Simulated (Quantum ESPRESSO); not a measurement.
# GeSe2 (I-42d): the Ge K absorption edge, part 2 of 3

What does one-electron theory with a core hole give for the Ge K edge of GeSe2 (I-42d)?

Quantum ESPRESSO 7.5; X-ray absorption near-edge structure, plane-wave PAW LDA, one-electron final states by a Lanczos continued fraction.

So far. Step 2 (Ground state of the crystal): The mesh shows a gap of 1.52 eV, so the hole is first treated in a charged cell, without the excited electron. Step 3 (Spectrum without a core hole, Ge atom 5): Main maxima below 30 eV (height): 3.1 eV (1.91). A K edge sees empty p states on the absorber.

### 5. The atom with a core hole

Level of this step: all-electron atom with a core hole and its PAW potential, LDA, scalar-relativistic (Quantum ESPRESSO).

The frozen core must hold the hole, so the absorber gets a data set of its own.

File Ge.lda-nx-kjpaw-1sch.ld1.in:

```
&input
   title='Ge', zed=32., rel=1, iswitch=3, dft='PZ',
   config='1s1 2s2 2p6 3s2 3p6 4s2 4p3 3d10 4d-1'
/
&inputp
   file_pseudopw='Ge.lda-nx-kjpaw-1sch.UPF', author='',
   lpaw=.true.,
   pseudotype=3,
   lloc=2,
   which_augfun='PSQ',
   rmatch_augfun_nc=.true.,
   nlcc=.true.,
   new_core_ps=.true.,
   rcore=1.8,
   tm=.true.,
   zval=5,
   lgipaw_reconstruction=.true., use_paw_as_gipaw=.true.
/
5
4S  1  0  2.00  0.00  1.50  1.70  0.0
4S  1  0  0.00  0.30  1.50  1.70  0.0
4P  2  1  3.00  0.00  1.50  2.00  0.0
4P  2  1  0.00  2.00  1.50  2.00  0.0
4D  3  2  -2.00  0.50  2.20  2.20  0.0
```

Run with:

```console
$ ld1.x < Ge.lda-nx-kjpaw-1sch.ld1.in > Ge.lda-nx-kjpaw-1sch.ld1.out
```

The log of the run:

```text
     [... banner and references ...]
PAW data will be used for GIPAW calculation
     --------------------------- All-electron run ----------------------------

     Ge
     scalar relativistic calculation

     atomic number is 32.00
     dft =PZ   lsd =0 sic =0 latt =0  beta=0.20 tr2=1.0E-14
     Exchange-correlation= PZ
                           (   1   1   0   0   0   0   0)
     mesh =1207 r(mesh) = 100.41023 a.u. xmin = -7.00 dx = 0.01250
     1 Ry =  13.60569312 eV, c = 137.03599908

     n l     nl                  e(Ry)          e(Ha)          e(eV)
     1 0     1S 1( 1.00)      -831.9682      -415.9841    -11319.5040
     2 0     2S 1( 2.00)      -106.8851       -53.4426     -1454.2462
     2 1     2P 1( 6.00)       -95.5063       -47.7532     -1299.4300
[...]
3 2     3D 1(10.00)        -3.0471        -1.5235       -41.4577

     final scf error:  8.8E-15 reached in  26 iterations

     Etot =   -3374.224389 Ry,   -1687.112194 Ha,  -45908.661562 eV

     Ekin =    3423.835136 Ry,    1711.917568 Ha,   46583.650159 eV
     Encl =   -8342.046959 Ry,   -4171.023480 Ha, -113499.330942 eV
     Eh   =    1679.714778 Ry,     839.857389 Ha,   22853.683804 eV
     Exc  =    -135.727343 Ry,     -67.863672 Ha,   -1846.664583 eV

     normalization and overlap integrals

     s(1S/1S) =  1.000000  <r> =   0.0466  <r2> =    0.0029  r(max) =   0.0305
     s(1S/2S) = -0.005136
     s(1S/3S) = -0.001950
     s(1S/4S) = -0.000593
     s(2S/2S) =  1.000000  <r> =   0.2057  <r2> =    0.0499  r(max) =   0.1732
[...]
s(2P/2P) =  1.000000  <r> =   0.1779  <r2> =    0.0388  r(max) =   0.1366
     s(2P/3P) = -0.000952
     s(2P/4P) = -0.000218
     s(3S/3S) =  1.000000  <r> =   0.6065  <r2> =    0.4242  r(max) =   0.5269
[...]
Ekin =    3423.835136 Ry,    1711.917568 Ha,   46583.650159 eV
     Encl =   -8342.046959 Ry,   -4171.023480 Ha, -113499.330942 eV
     Eh   =    1679.714778 Ry,     839.857389 Ha,   22853.683804 eV
     Exc  =    -135.727343 Ry,     -67.863672 Ha,   -1846.664583 eV

     normalization and overlap integrals

[...]
s(2S/4S) = -0.000346
     s(2P/2P) =  1.000000  <r> =   0.1779  <r2> =    0.0388  r(max) =   0.1366
     s(2P/3P) = -0.000952
     s(2P/4P) = -0.000218
     s(3S/3S) =  1.000000  <r> =   0.6065  <r2> =    0.4242  r(max) =   0.5269
     s(3S/4S) = -0.000206
     s(3P/3P) =  1.000000  <r> =   0.6193  <r2> =    0.4510  r(max) =   0.5204
     s(3P/4P) = -0.000140
     s(4S/4S) =  1.000000  <r> =   1.9541  <r2> =    4.4068  r(max) =   1.6230
     s(4P/4P) =  1.000000  <r> =   2.5421  <r2> =    7.6763  r(max) =   1.9823
     s(3D/3D) =  1.000000  <r> =   0.6766  <r2> =    0.5794  r(max) =   0.4768

     ------------------------ End of All-electron run ------------------------

     ---------------------- Testing the pseudopotential ----------------------

     Ge
     scalar relativistic calculation

     atomic number is 32.00   valence charge is  5.00
     dft = SLA  PZ   NOGX NOGC   lsd =0 sic =0 latt =0  beta=0.20 tr2=1.0E-14
     mesh =1207 r(mesh) = 100.41023 xmin = -7.00 dx = 0.01250

     n l     nl             e AE (Ry)        e PS (Ry)    De AE-PS (Ry)
     1 0     4S   1( 2.00)       -1.05622       -1.05622        0.00000
     2 1     4P   1( 3.00)       -0.39569       -0.39569        0.00000

     eps = 1.5E-15  iter =  3

     Etot =   -3374.224389 Ry,   -1687.112194 Ha,  -45908.661562 eV
     Etotps =  -144.096756 Ry,     -72.048378 Ha,   -1960.536249 eV

     Ekin =      22.932369 Ry,      11.466185 Ha,     312.010780 eV
     Encl =     -41.168710 Ry,     -20.584355 Ha,    -560.128832 eV
     Ehrt =       9.866926 Ry,       4.933463 Ha,     134.246363 eV
     Ecxc =    -135.727342 Ry,     -67.863671 Ha,   -1846.664559 eV
     (Ecc =      -2.566632 Ry,      -1.283316 Ha,     -34.920805 eV)

     ---------------------- End of pseudopotential test ----------------------
```

Run time: 0.73 s. Hardware: 1 MPI rank of Arm Neoverse V1, shared host; peak memory 0.13 GiB.

Removing the core electron and adding it to the valence shell costs the free atom 11123.6 eV.

### 6. Cell with FCH, Ge atom 5

The holes are 5.9 Å apart. The excited electron is left out and a uniform background balances the charge.

File scf.in:

```
&control
   calculation='scf', prefix='x', pseudo_dir='../pp', outdir='tmp', tprnfor=.true.
/
&system
   ibrav=0, nat=6, ntyp=3, nbnd=20
   ecutwfc=40, ecutrho=220
   occupations='fixed'
   tot_charge=1
/
&electrons
   conv_thr=6.0e-08, electron_maxstep=120
   mixing_beta=0.5
/
ATOMIC_SPECIES
Se 1.0 Se.lda-n-kjpaw.UPF
Ge0 1.0 Ge.lda-nx-kjpaw-1sch.UPF
Ge 1.0 Ge.lda-nx-kjpaw.UPF
CELL_PARAMETERS angstrom
  -5.93663009 0.00000000 0.00000000
  0.00000000 5.93663009 0.00000000
  2.96831505 -2.96831505 -4.78565403
ATOMIC_POSITIONS crystal
Se   0.87500000 0.36295678 0.25000000
Se   0.63704322 0.62500000 0.75000000
Se   0.11295678 0.12500000 0.75000000
Se   0.37500000 0.88704322 0.25000000
Ge0  0.00000000 0.00000000 0.00000000
Ge   0.75000000 0.25000000 0.50000000
K_POINTS automatic
4 4 4 0 0 0
```

Run with:

```console
$ OMP_NUM_THREADS=1 mpirun --oversubscribe --bind-to none -np 4 pw.x -nk 4 -in scf.in > scf.out
```

The log of the run:

```text
     [... banner and references ...]
[banner, memory and clock lines left out]
using ibrav=0 with symmetry is DISCOURAGED, use correct ibrav instead

     G-vector sticks info

     bravais-lattice index     =            0
     lattice parameter (alat)  =      11.2186  a.u.
     unit-cell volume          =    1138.1982 (a.u.)^3
     number of atoms/cell      =            6
     number of atomic types    =            3
     number of electrons       =        32.00
     number of Kohn-Sham states=           20
     kinetic-energy cutoff     =      40.0000  Ry
     charge density cutoff     =     220.0000  Ry
     scf convergence threshold =      6.0E-08
     mixing beta               =       0.5000
     number of iterations used =            8  plain     mixing
     Exchange-correlation= SLA  PZ   NOGX NOGC
                           (   1   1   0   0   0   0   0)

     celldm(1)=  11.218605  celldm(2)=   0.000000  celldm(3)=   0.000000
     celldm(4)=   0.000000  celldm(5)=   0.000000  celldm(6)=   0.000000

     crystal axes: (cart. coord. in units of alat)
               a(1) = (  -1.000000   0.000000   0.000000 )
               a(2) = (   0.000000   1.000000   0.000000 )
               a(3) = (   0.500000  -0.500000  -0.806123 )

     reciprocal axes: (cart. coord. in units 2 pi/alat)
               b(1) = ( -1.000000  0.000000 -0.620253 )
               b(2) = (  0.000000  1.000000 -0.620253 )
               b(3) = (  0.000000  0.000000 -1.240505 )

     PseudoPot. #1 for Se:     Pseudo is Projector augmented-wave + core cor, Zval =  6.0

     PseudoPot. #2 for Ge:     Pseudo is Projector augmented-wave + core cor, Zval =  5.0

[...]
k =-0.2500 0.2500-0.6203 (  4870 PWs)   bands (ev):

[...]
k =-0.2500 0.2500-0.0000 (  4858 PWs)   bands (ev):

[...]
k =-0.2500-0.5000 0.1551 (  4859 PWs)   bands (ev):

[...]
k = 0.5000-0.5000 0.6203 (  4852 PWs)   bands (ev):

[...]
k = 0.5000-0.5000 0.3101 (  4880 PWs)   bands (ev):

[...]
4.5625   5.2232   5.8599   6.5755

          k =-0.5000-0.2500-0.1551 (  4859 PWs)   bands (ev):

   -10.9957 -10.0073  -9.3193  -9.1350  -6.1280  -4.2684  -1.4287  -0.9757
    -0.3430   0.0217   0.5664   1.0990   2.1675   2.3046   2.5524   2.9413
     4.5308   5.2492   6.1085   6.6493

     highest occupied, lowest unoccupied level (ev):     3.1564    3.8889

!    total energy              =   -1034.52717357 Ry
     total all-electron energy =    -26982.600863 Ry
     estimated scf accuracy    <       0.00000001 Ry

     The total energy is the sum of the following terms:
     one-electron contribution =       2.35624812 Ry
     hartree contribution      =      13.46860533 Ry
     xc contribution           =     -37.79747993 Ry
     ewald contribution        =     -83.99059119 Ry
     one-center paw contrib.   =    -928.56395590 Ry

     convergence has been achieved in   8 iterations

     Forces acting on atoms (cartesian axes, Ry/au):

     atom    1 type  1   force =    -0.00819549    0.00563913    0.00279879
     atom    2 type  1   force =     0.00563913    0.00819549   -0.00279879
     atom    3 type  1   force =    -0.00563913   -0.00819549   -0.00279879
     atom    4 type  1   force =     0.00819549   -0.00563913    0.00279879
     atom    5 type  2   force =     0.00000000    0.00000000   -0.00000000
     atom    6 type  3   force =     0.00000000    0.00000000   -0.00000000

     Total force =     0.020669     Total SCF correction =     0.000164

     XML data file, charge density, pseudopotentials, collected wavefunctions
```

Wall time 8.2 s (4 MPI ranks); peak memory 0.1 GiB; 33 s of CPU time.

Energy with the hole: -367116.987 eV, cores included.

(Continued in part 3 of 3.)

[Banner, clock and machine lines of the logs are left out without a mark of their own.]

[Logs are printed without paths, hosts, clocks, repeated set-up lines and the standing remarks that a program may print on its own settings, such as how far it seeks lower states.]

[Hosts, paths, dates, database ids (printed as entryN), source tags and the programs' standing remarks are cut or masked in the printed files.]

[Lists of maxima count a maximum above −3 eV only where it reaches 4 % of the highest in the window and stands out from its surroundings by 2 % of it (1.5 % where it reaches 55 %); shoulders and weaker maxima are passed over, and of the rest the first, up to two pre-edge ones and the few strongest are named.]
